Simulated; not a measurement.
## Li3As (P6_3/mmc):V_Li (site 2), thermodynamic levels from a 72-atom cell

Aim: at which Fermi levels does V_Li (site 2) in Li3As (P6_3/mmc) change its charge? The model is a cell of 72 host atoms with 1 Li taken out.

Calculated with an electronic-structure code; place-levels on PBEsol runs: charge-transition levels and formation energies with image-charge correction and potential alignment at the atomic sites.

## (1) Set-up

The cell holds 71 atoms: 53 Li and 18 As. Its edges and angles: a = 12.987 Å, b = 12.987 Å, c = 7.729 Å, α = 90.0°, β = 90.0°, γ = 120.0°. It derives from Li3As (space group P6_3/mmc). Nearest the centre at fractional (0.667, 0.667, 0.750): As48 at 2.50 Å, As40 at 2.50 Å, As71 at 2.50 Å, Li59 at 2.81 Å, Li62 at 2.81 Å, Li35 at 2.81 Å, Li38 at 2.81 Å, Li66 at 2.81 Å.

Structure file:

```xyz
71
Lattice="12.9871 0.0000 0.0000 -6.4935 11.2472 0.0000 0.0000 0.0000 7.7292" Properties=species:S:1:pos:R:3 pbc="T T T"
Li    0.0000    0.0000    1.9323
Li    0.0000    0.0000    5.7969
Li    0.0000    2.4994    4.5188
Li    2.1645    1.2497    0.6542
Li    2.1645    1.2497    3.2104
Li    0.0000    2.4994    7.0750
As    0.0000    2.4994    1.9323
As    2.1645    1.2497    5.7969
Li   -2.1645    3.7491    1.9323
Li   -2.1645    3.7491    5.7969
Li   -2.1645    6.2484    4.5188
Li    0.0000    4.9987    0.6542
Li    0.0000    4.9987    3.2104
Li   -2.1645    6.2484    7.0750
As   -2.1645    6.2484    1.9323
As    0.0000    4.9987    5.7969
Li   -4.3290    7.4981    1.9323
Li   -4.3290    7.4981    5.7969
Li   -4.3290    9.9975    4.5188
Li   -2.1645    8.7478    0.6542
Li   -2.1645    8.7478    3.2104
Li   -4.3290    9.9975    7.0750
As   -4.3290    9.9975    1.9323
As   -2.1645    8.7478    5.7969
Li    4.3290    0.0000    1.9323
Li    4.3290    0.0000    5.7969
Li    4.3290    2.4994    4.5188
Li    6.4935    1.2497    0.6542
Li    6.4935    1.2497    3.2104
Li    4.3290    2.4994    7.0750
As    4.3290    2.4994    1.9323
As    6.4935    1.2497    5.7969
Li    2.1645    3.7491    1.9323
Li    2.1645    3.7491    5.7969
Li    2.1645    6.2484    4.5188
Li    4.3290    4.9987    0.6542
Li    4.3290    4.9987    3.2104
Li    2.1645    6.2484    7.0750
As    2.1645    6.2484    1.9323
As    4.3290    4.9987    5.7969
Li    0.0000    7.4981    1.9323
Li    0.0000    7.4981    5.7969
Li    0.0000    9.9975    4.5188
Li    2.1645    8.7478    0.6542
Li    2.1645    8.7478    3.2104
Li    0.0000    9.9975    7.0750
As    0.0000    9.9975    1.9323
As    2.1645    8.7478    5.7969
Li    8.6581    0.0000    1.9323
Li    8.6581    0.0000    5.7969
Li    8.6581    2.4994    4.5188
Li   10.8226    1.2497    0.6542
Li   10.8226    1.2497    3.2104
Li    8.6581    2.4994    7.0750
As    8.6581    2.4994    1.9323
As   10.8226    1.2497    5.7969
Li    6.4935    3.7491    1.9323
Li    6.4935    3.7491    5.7969
Li    6.4935    6.2484    4.5188
Li    8.6581    4.9987    0.6542
Li    8.6581    4.9987    3.2104
Li    6.4935    6.2484    7.0750
As    6.4935    6.2484    1.9323
As    8.6581    4.9987    5.7969
Li    4.3290    7.4981    1.9323
Li    4.3290    9.9975    4.5188
Li    6.4935    8.7478    0.6542
Li    6.4935    8.7478    3.2104
Li    4.3290    9.9975    7.0750
As    4.3290    9.9975    1.9323
As    6.4935    8.7478    5.7969
```

Screening for the image-charge correction: ε∞ = (7.53, 7.53, 7.64), ε0 = (12.05, 12.05, 12.19), computed on the host (DFPT, PBEsol).

The cell's shortest repeat is 7.7 Å.

## (2) Charge states

A transition level is the Fermi level at which two charge states cost the same, so each charge needs its own total energy, at its own relaxed structure.

Random displacements of about 0.03 Å break the site symmetry at the start, so that the relaxation can reach a distorted minimum if there is one. Forces are taken at the zone centre alone. The cell holds 1 electron more than the neutral one, with a uniform background that keeps it neutral on the whole.

One state's input; the others differ in charge, spin, start and seed, and in occupations where the table says so.

Input file qm1.relax/input.yaml:

```yaml
crystal:
  lattice:
    - [4.32903254, -3.0e-08, 0.0]
    - [-2.16451625, 3.74905217, 0.0]
    - [0.0, 0.0, 7.72919094]
  atoms:
    - { symbol: Li, position: [0.0, 0.0, 0.25] }
    - { symbol: Li, position: [0.0, 0.0, 0.75] }
    - { symbol: Li, position: [0.33333333, 0.66666667, 0.58463474] }
    - { symbol: Li, position: [0.66666667, 0.33333333, 0.08463474] }
    - { symbol: Li, position: [0.66666667, 0.33333333, 0.41536526] }
    - { symbol: Li, position: [0.33333333, 0.66666667, 0.91536526] }
    - { symbol: As, position: [0.33333333, 0.66666667, 0.25] }
    - { symbol: As, position: [0.66666667, 0.33333333, 0.75] }
  supercell: [3, 3, 1]
  defects: [{ vacancy: 65 }]
total_charge: -1
basis:
  ecutwfc: 420
  xc_grid: 2
hamiltonian:
  xc: pbesol
kpoints:
  mp_grid: { grid: [1, 1, 1] }
scf:
  occupations: { method: fixed }
  max_iter: 100
output:
  forces: true
  charged_corrections:
    epsilon: [7.53, 7.53, 7.64]
    static_epsilon: [12.05, 12.05, 12.19]
relax:
  f_tol: 0.03
  max_steps: 80
  random_displacement: { amplitude: 0.03, seed: 4923 }
checkpoint:
  write: "../qm1.relax.run"
  compress: false
  write_wavefunctions: true
  write_every: 100000
```

Launch:

```sh
$ dft run input.yaml --threads 4 --pin off --max-ram 6594MiB --backend cpu --events-out ev --progress --plain --runs-dir out
```

Defect states can disperse in a cell of this size, so the energy is taken again at a 2×2×2 shifted mesh, on the relaxed structure.

The run of this state that the levels use, under PBEsol:

Input file qm1.point/input.yaml:

```yaml
crystal:
  checkpoint: "../qm1.relax.run"
  host: checkpoint
total_charge: -1
basis:
  ecutwfc: 420
  xc_grid: 2
hamiltonian:
  xc: pbesol
kpoints:
  mp_grid: { grid: [2, 2, 2], shift: [0.5, 0.5, 0.5] }
scf:
  occupations: { method: fermi_dirac, width: 0.01 }
  max_iter: 100
output:
  forces: true
  eigenvalues: true
  charged_corrections:
    epsilon: [7.53, 7.53, 7.64]
    static_epsilon: [12.05, 12.05, 12.19]
    defect_position: [0.666667, 0.666667, 0.75]
  eigenstates: { localisation: true }
  populations: true
  band_densities: [{ bands: [v1, v1] }, { bands: [c1, c1] }]
  write_density: true
  write_potential: true
  volumetric_format: npy
  elf: true
checkpoint:
  read: "../qm1.relax.run"
  write: "../qm1.point.run"
  compress: false
  write_wavefunctions: false
  write_every: 100000
```

Relaxations under PBEsol at the zone centre alone; times on 4 threads of Arm Neoverse V2, shared host:

| charge | moment (μB) | occupations | outcome | steps | largest displacement against the far atoms (Å) | time |
| --- | --- | --- | --- | --- | --- | --- |
| −1 | 0 | fixed | converged | 8 | 0.91 | 44 s |
| 0 | 1 | fixed | not converged | - | - | 95 s |
| 0 | 1 | fermi-dirac | converged | 4 | 0.30 | 68 s |
| +1 | 0 | fixed | not converged | - | - | 33 s |
| +1 | 0 | fermi-dirac | converged | 4 | 0.26 | 29 s |
| +1 | 2 | fixed | converged | 3 | 0.24 | 42 s |

Single points under PBEsol at a 2×2×2 shifted mesh; times on 4 threads of Arm Neoverse V2, shared host:

| charge | moment (μB) | occupations | outcome | time |
| --- | --- | --- | --- | --- |
| −1 | 0 | fermi-dirac | converged | 1.7 min |
| 0 | 1 | fermi-dirac | converged | 4.9 min |
| +1 | 0 | fermi-dirac | converged | 93 s |
| +1 | 2 | fermi-dirac | converged | 5.9 min |

Distances (Å) from the ideal centre to the nearest atoms after relaxation with PBEsol:

| charge | moment (μB) | 1. | 2. | 3. | 4. | 5. | 6. |
| --- | --- | --- | --- | --- | --- | --- | --- |
| −1 | 0 | Li 1.99 | Li 2.17 | Li 2.42 | As 2.55 | As 2.56 | As 2.57 |
| 0 | 1 | Li 2.54 | As 2.54 | As 2.54 | As 2.54 | Li 2.55 | Li 2.55 |
| +1 | 0 | As 2.53 | As 2.53 | As 2.54 | Li 2.57 | Li 2.57 | Li 2.58 |
| +1 | 2 | As 2.54 | As 2.54 | As 2.54 | Li 2.59 | Li 2.59 | Li 2.59 |

## (3) Levels against the band edges, PBEsol

A charged cell interacts with its images and the background, and its potential has another zero than the host's. place-levels removes the first by a point-charge model, screened by the static dielectric constant since the ions have relaxed around the charge, and the second by comparing potentials at atoms far from the defect.

The host is a run of the defect-free crystal in the same cutoffs, grids and k-points, so that basis and sampling errors cancel in part in the differences. The host is run in a cell of 8 atoms on a matching mesh. Its band edges are searched through the zone by a band path, so the gap is smaller than, or equal to, that on the mesh. Chemical potentials are energies per atom of Li (bcc), run with the same functional and cutoff.

Input file levels.point.yaml:

```yaml
host:
  run: host.point.run
states: [qm1.point.run, q0_M1.point.run, qp1.point.run, qp1_M2.point.run]
geometry_from:
  qm1.point.run: qm1.relax.run
  q0_M1.point.run: q0_M1.relax_smeared.run
  qp1.point.run: qp1.relax_smeared.run
  qp1_M2.point.run: qp1_M2.relax.run
  host.point.run: host.relax.run
chemical_potentials:
  Li:
    energy: -202.99658
    dataset: "<sha256 of the dataset>"
```

Launch:

```sh
$ dft place-levels levels.point.yaml -- --threads 4 --pin off --max-ram 6594MiB
```

Numbers of over 12 decimals in the logs are rounded to 6 here.

The program printed:

```text
[... repeated set-up lines and file paths are left out, and long positions are rounded to six places ...]
(+1/0) 0.000 eV above the valence edge (-0.291 eV without the band-filling correction), 0.554 eV under the conduction edge
(0/-1) 0.173 eV above the valence edge, 0.381 eV under the conduction edge
formation energy of charge +1: +1.918 eV with the Fermi level at the valence edge
formation energy of charge 0: +1.918 eV with the Fermi level at the valence edge
formation energy of charge -1: +2.091 eV with the Fermi level at the valence edge
  edges by pbesol, gap 0.554 eV; the host is sampled to repeats of 25.97 Å
  the defect's cells are sampled to repeats of 25.97 Å, like sampling
  charge +1: -97447.0054 eV with its correction of +0.019 eV, at epsilon [12.05, 12.05, 12.19], aligned at sites: -0.1328 eV, mean over 56 atomic sites at or beyond 3.86 Å from the defect at [0.6667, 0.6667, 0.7500], with +0.000000 for the charge's moments [...]
  states[2] (qp1.point.run): levels filled in part (TS 0.011 eV): its energy is of no whole electron's
  charge 0: +0.000 eV for its dipole among its images, +0.000 omitted
  states[1] (q0_M1.point.run): levels filled in part (TS 0.005 eV): its energy is of no whole electron's
  charge -1: -97438.2561 eV with its correction of +0.193 eV, at epsilon [12.05, 12.05, 12.19], aligned at sites: -0.0406 eV, mean over 56 atomic sites at or beyond 3.86 Å from the defect at [0.6667, 0.6667, 0.7500], with +0.000000 for the charge's moments [...]
  charge +1: states[3] (qp1_M2.point.run) stands 0.145 eV higher, with a moment of 2.00 μB against 0.00
  states[3] (qp1_M2.point.run): levels filled in part (TS 0.007 eV): its energy is of no whole electron's
  of states[2] (qp1.point.run): how wide its charge is, is not read beside other atoms or cores, and a band state would take no correction. [...]
  of states[1] (q0_M1.point.run): its moments are held at its close (magnetization.spin_locking), by a field of 0.070 eV a Bohr magneton, and its energy and levels are of the state that this holds: a run that lets them go can end lower
  of states[0] (qm1.point.run): how wide its charge is, is not read beside other atoms or cores, and a band state would take no correction. [...]
  of states[3] (qp1_M2.point.run): how wide its charge is, is not read beside other atoms or cores, and a band state would take no correction. [...]
```

The job ended after 0.24 s (4 threads of Arm Neoverse V2, shared host).

Under PBEsol the gap is 0.55 eV, (+1/0) 0.00 (with band filling), (0/−1) 0.17 eV.

Levels between the charges placed, in eV above the valence top:

|  | gap (eV) | (+1/0) | (0/−1) |
| --- | --- | --- | --- |
| PBEsol | 0.55 | 0.00 | 0.17 |

Corrections by state:

| charge | moment (μB) | image terms and alignment (eV) | band filling (eV) | ε used | over the lowest of its charge, as the program ranks them, band filling apart (eV) |
| --- | --- | --- | --- | --- | --- |
| +1 | 0.0 | 0.019 | -0.291 | principal values (12.05, 12.05, 12.19) | 0.000 |
| 0 | 1.0 | 0.000 | - | - | 0.000 |
| −1 | 0.0 | 0.193 | - | principal values (12.05, 12.05, 12.19) | 0.000 |
| +1 | 2.0 | 0.021 | - | principal values (12.05, 12.05, 12.19) | 0.145 |

From the program's caveats on the states, each cut to its opening words:

- charge +1, −1, +1 (2 μB): how wide its charge is, is not read beside other atoms or cores, and a band state would take no correction
- charge +1: a band-filling correction moves a carrier to the host's band edge, which changes its energy by -0.291 eV
- charge +1: its alignment with the host at atomic sites is doubtful: the mean over the far sites moves by +0.0794 eV from their farther parts to their nearer, more than [...]
- charge 0 (1 μB): its moments are held at its close (magnetization.spin_locking), by a field of 0.070 eV a Bohr magneton, and its energy and levels are of the state that this [...]
- charge −1: the host's ions (past the first shell or, of a walk that freed a part, those that it held) aren't shown at rest: they stand up to 0.310 Å off their sites, 0.31 [...]
- charge +1 (2 μB): its alignment with the host at atomic sites is doubtful: the mean over the far sites moves by +0.0724 eV from their farther parts to their nearer, more than [...]
- charge +1 (2 μB): its moments are held at its close (magnetization.spin_locking), by a field of 0.148 eV a Bohr magneton, and its energy and levels are of the state that this [...]

Chemical potentials of the elements' reference phases, run alike. Formation energies (elemental references), with the Fermi level at the valence top and at the conduction bottom (gap 0.55 eV):

| charge | at valence top (eV) | at conduction bottom (eV) | correction included (eV) |
| --- | --- | --- | --- |
| +1 | 1.92 | 2.47 | -0.27 |
| 0 | 1.92 | 1.92 | 0.00 |
| −1 | 2.09 | 1.54 | 0.19 |

```tsv
Fermi level (eV)	lowest formation energy (eV)
0.00	1.92
0.05	1.92
0.10	1.92
0.15	1.92
0.20	1.89
0.25	1.84
0.30	1.79
0.35	1.74
0.40	1.69
0.45	1.64
0.50	1.59
0.55	1.54
```

## (4) Levels against the band edges, LDA

LDA on the same structure is run to see how far the result rests on the functional, though not on the errors that semilocal functionals share; the sampling changes too, to the zone centre alone, so differences hold both changes.

Input file qm1.lda/input.yaml:

```yaml
crystal:
  checkpoint: "../qm1.relax.run"
  host: checkpoint
total_charge: -1
basis:
  ecutwfc: 420
  xc_grid: 2
hamiltonian:
  xc: lda
kpoints:
  mp_grid: { grid: [1, 1, 1] }
scf:
  occupations: { method: fermi_dirac, width: 0.01 }
  max_iter: 100
output:
  forces: true
  eigenvalues: true
  charged_corrections:
    epsilon: [7.53, 7.53, 7.64]
    static_epsilon: [12.05, 12.05, 12.19]
    defect_position: [0.666667, 0.666667, 0.75]
checkpoint:
  write: "../qm1.lda.run"
  compress: false
  write_wavefunctions: false
  write_every: 100000
```

Wall time 8.3 s (4 threads); peak memory 1.2 GiB.

Input file levels.lda.yaml:

```yaml
host:
  run: host.lda.run
states: [qm1.lda.run, q0_M1.lda.run, qp1.lda.run, qp1_M2.lda.run]
geometry_from:
  qm1.lda.run: qm1.relax.run
  q0_M1.lda.run: q0_M1.relax_smeared.run
  qp1.lda.run: qp1.relax_smeared.run
  qp1_M2.lda.run: qp1_M2.relax.run
  host.lda.run: host.relax.run
chemical_potentials:
  Li:
    energy: -201.638948
    dataset: "<sha256 of the dataset>"
```

Launch:

```sh
$ dft place-levels levels.lda.yaml -- --threads 4 --pin off --max-ram 6594MiB
```

The program printed:

```text
(+1/0) 0.020 eV beneath the valence edge (-0.055 eV without the band-filling correction), in the valence band
(0/-1) 0.115 eV above the valence edge, 0.362 eV under the conduction edge
formation energy of charge +1: +1.709 eV with the Fermi level at the valence edge
formation energy of charge 0: +1.689 eV with the Fermi level at the valence edge
formation energy of charge -1: +1.803 eV with the Fermi level at the valence edge
  edges by lda, gap 0.477 eV; the host is sampled to repeats of 7.73 Å
[... the lines on each state left out ...]
```

Run time: 0.24 s. Hardware: 4 threads.

Under LDA the gap is 0.48 eV, (+1/0) -0.02 (outside the gap) (with band filling), (0/−1) 0.11 eV; the stage before (PBEsol, at other k-points) gave a gap of 0.55 eV and levels within 0.06 eV of these.

## (5) Another choice

In this try the input is made faulty on purpose, to show what that does.

A choice is tested by changing it alone.

levels.try0.yaml is levels.point.yaml with these lines changed:

```diff
+epsilon: 1.0001
+static_epsilon: 1.0001
```

Launch:

```sh
$ dft place-levels levels.try0.yaml -- --threads 4 --pin off --max-ram 6594MiB
```

The program printed:

```text
[...]
(0/-1) 0.795 eV above the valence edge (+1.332 eV without the band-filling correction), in the conduction band
formation energy of charge +1: +1.918 eV with the Fermi level at the valence edge
formation energy of charge 0: +1.918 eV with the Fermi level at the valence edge
formation energy of charge -1: +2.713 eV with the Fermi level at the valence edge
  edges by pbesol, gap 0.554 eV; the host is sampled to repeats of 25.97 Å
[... the lines on each state left out ...]
```

Run time: 0.24 s. Hardware: 4 threads of Arm Neoverse V2, shared host.

The change: no screening of the image charge.

Levels in eV above the valence top; the changed ones are not the defect's:

|  | gap (eV) | (+1/0) | (0/−1) |
| --- | --- | --- | --- |
| changed | 0.55 | 0.00 | 0.80 |
| as set up | 0.55 | 0.00 | 0.17 |

The largest shift is 0.62 eV, band-filling terms included.

## (6) The ladder

Levels between neighbouring charges, in eV above each run's own valence top:

|  | gap (eV) | (+1/0) | (0/−1) | CPU time a state at this stage (restarts are quicker than cold starts) |
| --- | --- | --- | --- | --- |
| PBEsol, 2×2×2 shifted mesh | 0.55 | 0.00 | 0.17 | 14 min |
| LDA on PBEsol structures, zone centre alone | 0.48 | -0.02 | 0.11 | 67 s |

## (7) Outcome

```
gap of the host                                                             : 0.55 eV (PBEsol)
level (plus 1/0)                                                            : 0.00 eV above the valence top (-0.29 eV above the valence top without the band-filling term)
level (0/minus 1)                                                           : 0.17 eV above the valence top
lowest of the charges placed, just above the valence top (0.02 eV)          : 0
lowest of the charges placed, just below the conduction bottom (0.02 eV)    : −1
lowest formation energy at mid-gap of the charges run, elemental references : 1.81 eV
```

**Reading.** Of the charges placed (−1, 0 and +1), the lowest changes at 0.17 eV (0/−1) above the valence top, in a gap of 0.55 eV. (0/−1) lies nearer to a band edge than the share of the finite-size correction in it (0.19 eV), and that correction holds for a localised charge alone. Charges below −1 were not placed, so these runs say nothing of levels that involve them. States placed: +1 at 0 μB and 2 μB; 0 at 1 μB; −1 at 0 μB. Other spin states or structures, where not listed, weren't placed. The program finds carriers beyond a band edge of the host and adds a band-filling term at charge +1 (-0.29 eV); steps to such a charge show no bound level, and a defect level inside a band would be read the same way. The program doubts the alignment of potentials for at least one state, a sign that the cell is small. What this leaves open: the images are only 7.7 Å apart; PBEsol makes the gap too small and tends to spread out bound carriers; force components of up to 0.37 eV/Å remain in a run at the final settings.

[Logs are printed without paths, hosts, clocks, repeated set-up lines and the standing remarks that a program may print on its own settings, such as how far it seeks lower states.]

[Hosts, paths, dates, database ids (printed as entryN), source tags and the programs' standing remarks are cut or masked in the printed files.]

[Where a table of states has a column of steps, it counts the stored structures, which are thinned; the runs took as many ionic steps or more.]

[A defect's name tells the site on which it was built; relaxed atoms can leave that site.]

[For some hosts the program warned that the k-mesh of the response run may be too coarse for force constants and the static dielectric constant; such warnings are not shown here.]
